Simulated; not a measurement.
# The ZnS/ZnSe superlattice along [001]: levels across the interface, part 2 of 3

Wanted: how the levels line up in the ZnS/ZnSe superlattice along [001].

DFT, LDA, plane-wave PAW, default files, scalar-relativistic.

So far: Starting point; Relaxing the atoms.

## Step 3: Bands by layer

The main run: states along the in-plane path, weighed by the side they lie on, with the projected DOS and the planar potential.

input.yaml

```yaml
crystal:
  lattice:
    - [3.9610000562, 0.0, 0.0]
    - [0.0, 3.9610000562, 0.0]
    - [0.0, 0.0, 20.8477055937]
  atoms:
    - { symbol: Zn, position: [0.0, 0.0, 0.0021517602] }
    - { symbol: S, position: [0.5, 0.0, 0.0611102558] }
    - { symbol: Zn, position: [0.5, 0.5, 0.1199269297] }
    - { symbol: S, position: [0.0, 0.5, 0.1786163383] }
    - { symbol: Zn, position: [0.0, 0.0, 0.2373346012] }
    - { symbol: S, position: [0.5, 0.0, 0.2960528641] }
    - { symbol: Zn, position: [0.5, 0.5, 0.3547422727] }
    - { symbol: S, position: [0.0, 0.5, 0.4135589466] }
    - { symbol: Zn, position: [0.0, 0.0, 0.4725174422] }
    - { symbol: Se, position: [0.5, 0.0, 0.5386602659] }
    - { symbol: Zn, position: [0.5, 0.5, 0.604801118] }
    - { symbol: Se, position: [0.0, 0.5, 0.6710811073] }
    - { symbol: Zn, position: [0.0, 0.0, 0.7373346012] }
    - { symbol: Se, position: [0.5, 0.0, 0.8035880951] }
    - { symbol: Zn, position: [0.5, 0.5, 0.8698680844] }
    - { symbol: Se, position: [0.0, 0.5, 0.9360089365] }
kpoints:
  mp_grid: { grid: [6, 6, 2] }
scf:
  occupations: { method: fermi_dirac, width: 0.02 }
  n_extra_bands: 17
hamiltonian:
  xc: lda
  pseudopotentials: { kind: paw }
output:
  forces: true
  stress: true
  write_potential: true
  volumetric_format: []
  dos:
    projected: true
    de: 0.05
    e_range: [-30, 12]
    nscf_kmesh: { grid: [10, 10, 2] }
    method: { smearing: { sigma: 0.1, scheme: gaussian } }
  eigenstates:
    kpoints:
      - [0.5, 0.5, 0.0]
      - [0.46428571, 0.46428571, 0.0]
      - [0.42857143, 0.42857143, 0.0]
      - [0.39285714, 0.39285714, 0.0]
      - [0.35714286, 0.35714286, 0.0]
      - [0.32142857, 0.32142857, 0.0]
      # [... 26 more points ...]
      - [0.5, 0.4, 0.0]
      - [0.5, 0.45, 0.0]
    e_range: [-8.0, 6.0]
    unfold:
      supercell_matrix: [[1, 0, 0], [0, 1, 0], [0, 0, 1]]
      layers: { axis: 3, edges: [0.118, 0.29733, 0.61167, 0.79733] }
```

The run is started by

```
$ dft run input.yaml --threads 3 --pin off --max-ram 8192MiB --backend cpu --events-out ev --progress --plain --runs-dir out
```

Numbers of over 12 decimals in the logs are rounded to 6 here.

Log:

```text
[...]
Crystal: 16 atoms, lattice volume = 327.091 Å³
Basis set: ecut = 420 eV, 6429 PW (Γ)
Bands: 109, of which v1, the nominal top of the filled ones, is band 92 counted from 1 (91 counted from 0)
Symmetry: 8 space group operations
[...]
k-points: 20 of 72
[...]
SCF iter   1: F=—  HF=-50992.897596 eV  |F-HF|=—  |Δ(HF+E_count)|=         —  Δρ=6.35e-3  dr2=1.08e-1  ethr=1.77e-3  ⟨swp⟩=6.3  Hψ=8874  notcnv=0  defer=20
[...]
SCF iter   9: F=-50992.861599 eV  HF=-50992.861599 eV  |F-HF|=2.68e-8  |Δ(HF+E_count)|=   1.20e-8  Δρ=2.30e-6  dr2=1.98e-8  ethr=5.43e-11  ⟨swp⟩=16.3  Hψ=17339  notcnv=0
SCF 1 converged in 9 iterations: F = -50992.861599 eV  dr2 = 1.98e-8
[...]
NSCF: frozen V_eff on 42 k-points
[...]
SCF converged after 9 iterations
Free energy (F): -50992.861599 eV
[...]
Internal energy: -50992.861599 eV  (E = F + TS)
E sigma→0 (E₀):  -50992.861599 eV
Fermi energy:    7.368020 eV
[...]
--- Forces (eV/Å), atoms counted from 1 ---
  atom   1  Zn     0.00000000     0.00000000     0.00328647
  atom   2  S     -0.00000000    -0.00000000    -0.01094490
  atom   3  Zn     0.00000000    -0.00000000     0.00138401
  atom   4  S     -0.00000000     0.00000000     0.00068558
  atom   5  Zn     0.00000000     0.00000000    -0.00000000
  atom   6  S     -0.00000000     0.00000000    -0.00068558
  atom   7  Zn     0.00000000    -0.00000000    -0.00138401
  atom   8  S     -0.00000000    -0.00000000     0.01094490
  atom   9  Zn     0.00000000     0.00000000    -0.00328647
  atom  10  Se    -0.00000000     0.00000000     0.01182294
  atom  11  Zn     0.00000000     0.00000000    -0.00198280
  atom  12  Se    -0.00000000     0.00000000    -0.00140890
  atom  13  Zn     0.00000000    -0.00000000    -0.00000000
  atom  14  Se    -0.00000000     0.00000000     0.00140890
  atom  15  Zn     0.00000000    -0.00000000     0.00198280
  atom  16  Se    -0.00000000     0.00000000    -0.01182294
  max |Σ_I F_I| component: 1.25e-15 eV/Å
--- Stress (GPa, compression-positive) ---
       -2.530175       0.000000       0.000000
        0.000000      -2.530175       0.000000
        0.000000       0.000000       0.041892
  P = ⅓ Tr σ = -1.6728 GPa (-16.728 kbar)
--- Band table (eV; the first three rows and the last of 20) ---
  k-point 0: bands = [... 88 lower, 6.0439, 6.5603, 6.5603, 6.6546, 8.0810, 9.1879, 9.2969, 9.4677, ... 13 higher]
  k-point 1: bands = [... 88 lower, 6.1957, 6.2217, 6.5285, 6.5285, 8.5459, 8.7156, 9.2101, 9.2459, ... 13 higher]
  k-point 2: bands = [... 88 lower, 6.1675, 6.2705, 6.3164, 6.4718, 9.1911, 9.4575, 9.5520, 9.5842, ... 13 higher]
  k-point 19: bands = [... 88 lower, 4.2777, 4.2795, 4.2945, 4.2964, 9.7618, 9.7618, 9.9587, 9.9587, ... 13 higher]
```

Elapsed: 1.9 min, on 3 threads of Intel Xeon at 2.80GHz (Skylake/Cascade Lake), shared host; peak memory 1.6 GiB; 5.3 min of CPU time.

In the SCF lines HF is the Harris–Foulkes energy and dr2 the Hartree energy of the density residual, in eV; the loop may stop once dr2 is under the threshold and the program's other checks hold. Hψ counts applications of the Hamiltonian.

Numbers from this step:

```
gap on the k-mesh                              : 1.426 eV
zero of energy                                 : valence-band maximum
share of occupied states in no projected shell : 0.0112 of the occupied states in the window
```

A(k,E), total over k along the path and E. Zero: valence-band maximum.

Values in eV⁻¹, 12 rows by 16 columns, each cell a mean:
```
 3.3  4.0  3.2  5.5  4.8  2.8  2.6  2.9  4.0  2.6  1.4  2.3  6.3  5.8  5.9  3.4
 6.1  5.5  6.8  6.6  6.6  5.0  3.3  4.0  2.4  1.2  2.0  2.1  4.4  6.7  4.6  6.1
 3.1  2.8  1.3  0.6  2.8  5.5  6.3  5.9  5.9  5.8  4.4  4.2  2.6  1.3  2.8  3.1
 0.3  0.2  0.2  0.1  0.2  1.2  1.8  1.6  0.7  0.5  1.0  1.0  0.2  0.2  0.2  0.3
 0.1  0.1  0.1  0.1  0.2  0.3  0.8  0.4  0.3  0.2  0.2  0.2  0.2  0.1  0.1  0.1
 0.2  0.2  0.2  0.5  2.1  3.6  3.8  3.9  3.2  1.7  0.8  0.6  0.3  0.2  0.2  0.2
 0.4  0.6  3.1  5.3  5.2  5.1  6.4  5.8  5.8  7.4  8.3  8.1  6.0  2.9  0.6  0.4
 8.2  9.1  6.4  4.5  5.6  6.4  5.5  5.8  5.6  4.6  4.7  5.6  7.7  8.2  8.6  8.0
 6.1  4.8  5.3  6.6  5.3  4.2  3.6  3.8  3.4  2.9  1.6  0.8  1.0  3.6  5.4  6.2
 1.9  3.4  4.6  3.9  3.6  2.8  2.7  2.8  3.5  3.1  3.2  2.7  3.1  3.6  2.9  1.9
 8.2  6.6  4.9  3.5  2.4  2.0  1.9  1.9  2.5  4.4  5.3  6.2  6.0  5.8  6.9  8.2
31.5 31.7 31.8 31.8 31.7 31.7 31.5 31.6 31.8 32.0 32.4 32.4 32.4 32.2 31.8 31.5
```
Columns: k along the path (Å⁻¹) from 0 to 2.71; rows upwards: E (eV) from -6.99 to 5.80.

A(k,E), ZnS middle over k along the path and E. Zero: valence-band maximum.

Ten even steps from '0' (0.0 eV⁻¹) to '9' (7.5 eV⁻¹), each cell a mean:
```
00110001110000000011100001222221100
11111212101000000001000000011011111
10011121221100000010000000001200001
11110000012111111100000000111111111
00000000001211111112111111000000000
00000000000011211100000000000000000
00000000000000000000000000000000000
00000000000000000000000000000000000
00000000000000000000000000000000000
00000000000000000000000000000000000
00000000000000000100000000000000000
00000001111111111111111000000000000
00000111011112121111112232111100000
01122111111110001111112212221122110
23321100111111211121100000012211232
22110111221221111101000000000122222
00001111000000000000000000000000000
00001100001000000100000000000000000
11221111100000000001110111111222211
22111000000000000000011111111111122
66665555555555555555555555556666666
88889999999999999999999999999998888
```
Columns: k along the path (Å⁻¹) from 0 to 2.71; rows upwards: E (eV) from -6.99 to 5.80.

A(k,E), ZnSe middle over k along the path and E. Zero: valence-band maximum.

Ten even steps from '0' (0.0 eV⁻¹) to '9' (5.9 eV⁻¹), each cell a mean:
```
00100001110000000112000000222221100
01111111121000000110000000011001110
10011222112210001100000000001100001
22222110110122122111111000112222222
01110000001111111111100111000001110
00000000000001110010000000000000000
00000000000000000000000000000000000
00000000000000000000000000000000000
00000000000000000000000000000000000
00000000000000000000000000000000000
00000000011222222221110000000000000
00000011211111111011223343200000000
00001221101112222211211111332210000
12332111112221112111001100112123321
44221111221111111111100000011222244
01111111110000000001000000000001110
00000111000000000000100000000000000
00011111100000000001001011111110000
33322111100000000001111122222223333
11000000000000000000001111111100011
98888877766666666667778888888888889
77778889999999999999998888888887777
```
Columns: k along the path (Å⁻¹) from 0 to 2.71; rows upwards: E (eV) from -6.99 to 5.80.

Peaks of A(k,E) at the labelled points: for each region the eleven nearest the zero at most, each over 6 % of that point's highest, less those above the energy where the solved bands run out; weight and spread sum the levels within three half widths or 0.3 eV, so near peaks share levels. Peaks of the spectral function, the first 40 of 93 rows:

```csv
point,weight on,E (eV),A (1/eV),weight near the peak,rms spread of levels (eV)
M,total,-5.33,12.95,5,0.088
M,total,-5.15,11.63,8,0.159
M,total,-4.97,12.26,5,0.092
M,total,-3.17,9.56,4,0.085
M,total,-3.03,10.86,6,0.155
M,total,-2.65,22.05,10,0.149
M,total,-2.33,12.11,4,0.053
M,total,2.91,6.657,2,0
M,total,3.67,7.906,4,0.142
M,total,3.97,13.02,4,0.024
M,total,4.67,10.47,4,0.052
M,ZnS middle,-5.33,4.944,1.53,0.034
M,ZnS middle,-3.19,3.118,1.307,0.084
M,ZnS middle,-3.03,2.835,1.723,0.151
M,ZnS middle,-2.65,3.143,1.386,0.141
M,ZnS middle,-2.27,1.722,0.544,0.05
M,ZnS middle,2.91,0.894,0.266,0
M,ZnS middle,3.67,0.83,0.298,0.141
M,ZnS middle,3.99,2.643,0.814,0.017
M,ZnS middle,4.71,2.601,0.87,0.04
M,ZnS middle,5.65,1.445,0.403,0
M,ZnSe middle,-6.13,5.071,3.311,0.141
M,ZnSe middle,-4.97,4.43,1.375,0.019
M,ZnSe middle,-3.01,1.188,0.331,0.118
M,ZnSe middle,-2.65,5.214,2.176,0.135
M,ZnSe middle,-2.35,2.781,1.699,0.167
M,ZnSe middle,2.91,1.522,0.46,0
M,ZnSe middle,3.67,2.072,0.751,0.12
M,ZnSe middle,3.99,2.184,0.646,0.021
M,ZnSe middle,4.71,1.54,0.558,0.051
M,ZnSe middle,5.65,1.189,0.341,0
Γ,total,-2.83,9.402,6,0.178
Γ,total,-2.55,8.441,4,0.134
Γ,total,-2.23,7.819,2,0
Γ,total,-1.65,9.953,4,0.068
Γ,total,-1.57,10.24,6,0.155
Γ,total,-1.31,8.407,4,0.12
Γ,total,-0.79,8.662,4,0.091
Γ,total,-0.63,8.627,4,0.091
Γ,total,-0.09,8.724,3,0.044
```

The DOS has structure finer than the step of the table below, so its rows give means over 0.5 eV, whole bins alone (the curve runs from -15.3 to 5.49 eV). Peaks (eV: height): total -12.51: 26.5, -6.71: 120, -6.41: 135; Zn 3d -6.41: 132; S 3p -6.81: 6.78, -5.11: 3.94, -3.11: 5.15, -1.91: 6.70; Se 4p -6.71: 5.40, -4.91: 5.70, -2.21: 6.36, -1.21: 6.70; S 3s -12.41: 12.4.

* holds the states left over by the projection beside any projected weight of its own. DOS against E, zero at the valence-band maximum; means over each step; 7 of 8 lines; values in states/eV/cell:

```csv
E (eV),total,Zn 3d,S 3p,Se 4p,S 3s,Se 4s,Zn 4s
-14.5,0,0,0,0,0,0,0
-14.0,0.00426,0,0,0,0.00167,0.00109,0.00148
-13.5,1.92,0.0131,0.00582,0.00636,0.640,0.689,0.566
-13.0,8.48,0.192,0.0362,0.0428,2.81,3.87,1.51
-12.5,20.3,0.901,0.0438,0.0401,9.02,9.00,1.21
-12.0,1.29,0.0767,0.00162,8.7e-4,0.938,0.249,0.0220
-11.5,0,0,0,0,0,0,0
-11.0,0,0,0,0,0,0,0
-10.5,0,0,0,0,0,0,0
-10.0,0,0,0,0,0,0,0
-9.5,0,0,0,0,0,0,0
-9.0,0,0,0,0,0,0,0
-8.5,0,0,0,0,0,0,0
-8.0,0,0,0,0,0,0,0
-7.5,7.5e-4,6.0e-4,1.2e-4,0,0,0,3.1e-5
-7.0,32.6,28.5,2.67,0.832,0.00524,0.00211,0.472
-6.5,109,103,2.03,2.61,0.0871,0.0712,0.785
-6.0,18.7,17.6,0.181,0.178,0.228,0.195,0.276
-5.5,3.45,0.441,1.48,0.638,0.0491,0.0280,0.772
-5.0,12.2,1.64,3.31,3.60,0.212,0.148,3.14
-4.5,6.79,1.15,1.66,2.03,0.217,0.200,1.44
-4.0,3.59,0.616,0.973,0.996,0.163,0.163,0.602
-3.5,5.70,0.637,2.88,1.37,0.124,0.118,0.385
-3.0,10.2,0.870,4.62,3.72,0.115,0.112,0.411
-2.5,11.8,0.861,5.37,4.65,0.0786,0.0738,0.314
-2.0,13.9,0.967,6.05,5.91,0.0684,0.0744,0.259
-1.5,12.5,0.876,5.14,5.71,0.0372,0.0369,0.142
-1.0,10.3,0.734,3.58,5.47,0.0229,0.0264,0.0844
-0.5,4.72,0.353,1.36,2.82,0.00961,0.00643,0.0242
0.0,0.835,0.0650,0.192,0.556,0.00115,4.8e-4,0.00222
0.5,0,0,4.4e-5,5.3e-5,0,0,0
1.0,7.0e-4,0,0,0,1.2e-4,1.2e-4,4.5e-4
1.5,0.0214,0,2.8e-4,1.2e-4,0.00352,0.00369,0.0136
2.0,0.199,0.00119,0.0151,0.0201,0.0237,0.0254,0.108
2.5,1.11,0.00469,0.0890,0.0978,0.0748,0.0601,0.490
3.0,5.17,0.0200,0.464,0.413,0.237,0.178,1.95
3.5,8.81,0.0340,0.745,0.716,0.242,0.179,2.76
4.0,12.4,0.0440,0.937,1.38,0.225,0.224,4.05
4.5,7.66,0.0254,0.740,0.639,0.0908,0.0669,2.15
5.0,6.79,0.0186,0.540,0.560,0.0489,0.0286,1.50
```

Sums over each group's atoms; a table of it gives point samples, which can step over narrow peaks. The DOS of the group by E, zero at the valence-band maximum; 7 of 14 lines; values in states/eV:

```csv
E (eV),other atoms: Zn 3d,other atoms: S 3p,other atoms: Se 4p,ZnSe middle: Zn 3d,ZnS middle: Zn 3d,ZnS middle: S 3p,ZnSe middle: Se 4p
-14,0,0,0,0,0,0,0
-13,0.125,0.0269,0.0323,0.0215,0.0205,0.00901,0.0107
-12,0.0105,2.0e-4,1.7e-4,2.0e-4,0.00414,4.3e-5,2.5e-5
-11,0,0,0,0,0,0,0
-10,0,0,0,0,0,0,0
-9,0,0,0,0,0,0,0
-8,0,0,0,0,0,0,0
-7,15.6,1.68,0.378,0.805,4.48,0.621,0.0894
-6,9.63,0.102,0.105,1.76,1.48,0.0369,0.0319
-5,1.30,2.75,2.88,0.156,0.279,0.788,0.944
-4,0.417,0.663,0.653,0.0633,0.0758,0.214,0.230
-3,0.670,3.61,2.99,0.0929,0.125,1.19,0.962
-2,0.731,4.60,4.32,0.0960,0.143,1.53,1.45
-1,0.544,2.65,4.10,0.0920,0.0869,0.904,1.26
0,0.0413,0.131,0.342,0.0121,0.00308,0.0341,0.140
1,0,0,0,0,0,0,0
2,0.00102,0.0128,0.0159,1.9e-4,1.4e-4,0.00380,0.00578
3,0.0144,0.331,0.285,0.00194,0.00276,0.108,0.0959
4,0.0339,0.723,1.09,0.00704,0.00446,0.210,0.399
5,0.0137,0.393,0.422,0.00206,0.00262,0.140,0.151
```

This run's widths, added to any smearing of the DOS itself: Gaussian 0.2 eV, Lorentzian 0.05 eV. Table of intensity by binding energy, zero at the valence-band maximum; values in % of the maximum within 13 eV:

```csv
binding energy (eV),21.2 eV,40.8 eV,1486.7 eV,5414.7 eV
-1,0.141,0.0207,0.0318,0.0637
0,2.61,0.200,0.420,1.07
1,31.0,2.33,4.80,12.1
2,38.2,3.10,5.95,14.4
3,26.6,2.40,4.43,10.7
4,6.86,1.09,1.93,5.25
5,25.2,3.44,6.35,18.0
6,12.9,14.0,14.3,11.9
7,24.1,20.8,21.1,15.6
8,0.342,0.293,0.303,0.260
9,0.126,0.101,0.110,0.126
10,0.0688,0.0537,0.0676,0.125
11,0.0441,0.0405,0.0738,0.243
12,-,0.235,0.772,3.50
13,-,1.32,6.26,34.1
14,-,0.0281,0.0892,0.424
15,-,0.0132,0.0295,0.116
```

Maxima picked by a test of local sharpness, so broad peaks and shoulders can be missing; peaks within 0.45 eV of a curve's cut are left out. Valence peaks, by row:

```csv
photon energy (eV),binding energy (eV),height (% of the maximum within 13 eV),main shell,its share (%)
21.2,6.637,100,Zn 3d,76.46
21.2,4.937,26.66,Se 4p,67.63
21.2,1.937,38.74,Se 4p,62.41
21.2,1.237,35.48,Se 4p,70.2
40.8,12.49,4.642,S 3s,56.39
40.8,6.437,100,Zn 3d,99.43
1487,12.49,19.15,Se 4s,48.89
1487,6.437,100,Zn 3d,98.37
1487,4.937,6.705,Se 4p,38.37
1487,1.937,6.009,Se 4p,57.4
5415,12.54,100,Se 4s,65.33
5415,6.637,69.01,Zn 3d,84.97
5415,6.437,69.78,Zn 3d,91.86
5415,4.937,19.33,Se 4p,42.12
5415,2.187,14.44,Se 4p,74.63
5415,1.937,14.5,Se 4p,75.27
5415,1.237,13.74,Se 4p,81.84
```

The planar mean, electrostatic potential oscillates, so the rows of the table below give means over windows of 0.5 Å about each position, cut where the curve ends. Its maxima inside the range that stand out by 2 % of the span (Å: eV): 0.43: -2.52, 2.03: -2.51, 2.90: -2.54, 4.49: -2.52, 5.36: -2.53, 6.95: -2.52, 7.82: -2.51, 9.41: -2.49, 11.29: -0.957, 14.04: -0.959, 16.79: -0.956, 19.54: -0.950. Its minima: 1.30: -3.00, 2.46: -3.00, 3.76: -3.00, 4.92: -3.01, 6.23: -3.00, 7.38: -3.01, 8.69: -2.99, 9.84: -2.95, 12.60: -2.89, 15.35: -2.88, 18.10: -2.88.

From the valence-band maximum. The planar mean, electrostatic potential by z; means over each step:

z (Å), planar mean, electrostatic potential (eV) and a bar from the least value:
```
      0.0      -2.89 #
      0.5      -2.62 #####
      1.0      -2.89 #
      1.5      -2.91 
      2.0      -2.64 #####
      2.5      -2.90 #
      3.0      -2.65 ####
      3.5      -2.92 
      4.0      -2.90 #
      4.5      -2.66 ####
      5.0      -2.89 #
      5.5      -2.67 ####
      6.0      -2.93 
      6.5      -2.87 #
      7.0      -2.67 ####
      7.5      -2.86 #
      8.0      -2.68 ####
      8.5      -2.94 
      9.0      -2.83 ##
      9.5      -2.66 ####
     10.0      -2.67 ####
     10.5      -1.82 #################
     11.0      -1.07 #############################
     11.5      -1.11 ############################
     12.0      -1.90 ################
     12.5      -2.68 ####
     13.0      -2.24 ###########
     13.5      -1.41 ########################
     14.0      -1.00 ##############################
     14.5      -1.44 #######################
     15.0      -2.28 ##########
     15.5      -2.65 ####
     16.0      -1.85 #################
     16.5      -1.10 ############################
     17.0      -1.09 #############################
     17.5      -1.84 #################
     18.0      -2.65 #####
     18.5      -2.29 ##########
     19.0      -1.46 #######################
     19.5      -0.99 ##############################
     20.0      -1.40 ########################
     20.5      -2.20 ###########
```

(Part 2 of 3 ends here.)

[Logs are printed without paths, hosts, clocks, repeated set-up lines and the standing remarks that a program may print on its own settings, such as how far it seeks lower states.]

[Hosts, paths, dates, database ids (printed as entryN), source tags and the programs' standing remarks are cut or masked in the printed files.]

[Maps of the electrostatic potential energy from the program leave out the sawtooth potential of an applied field or a dipole correction, so their vacuum need not be flat; work functions include it.]
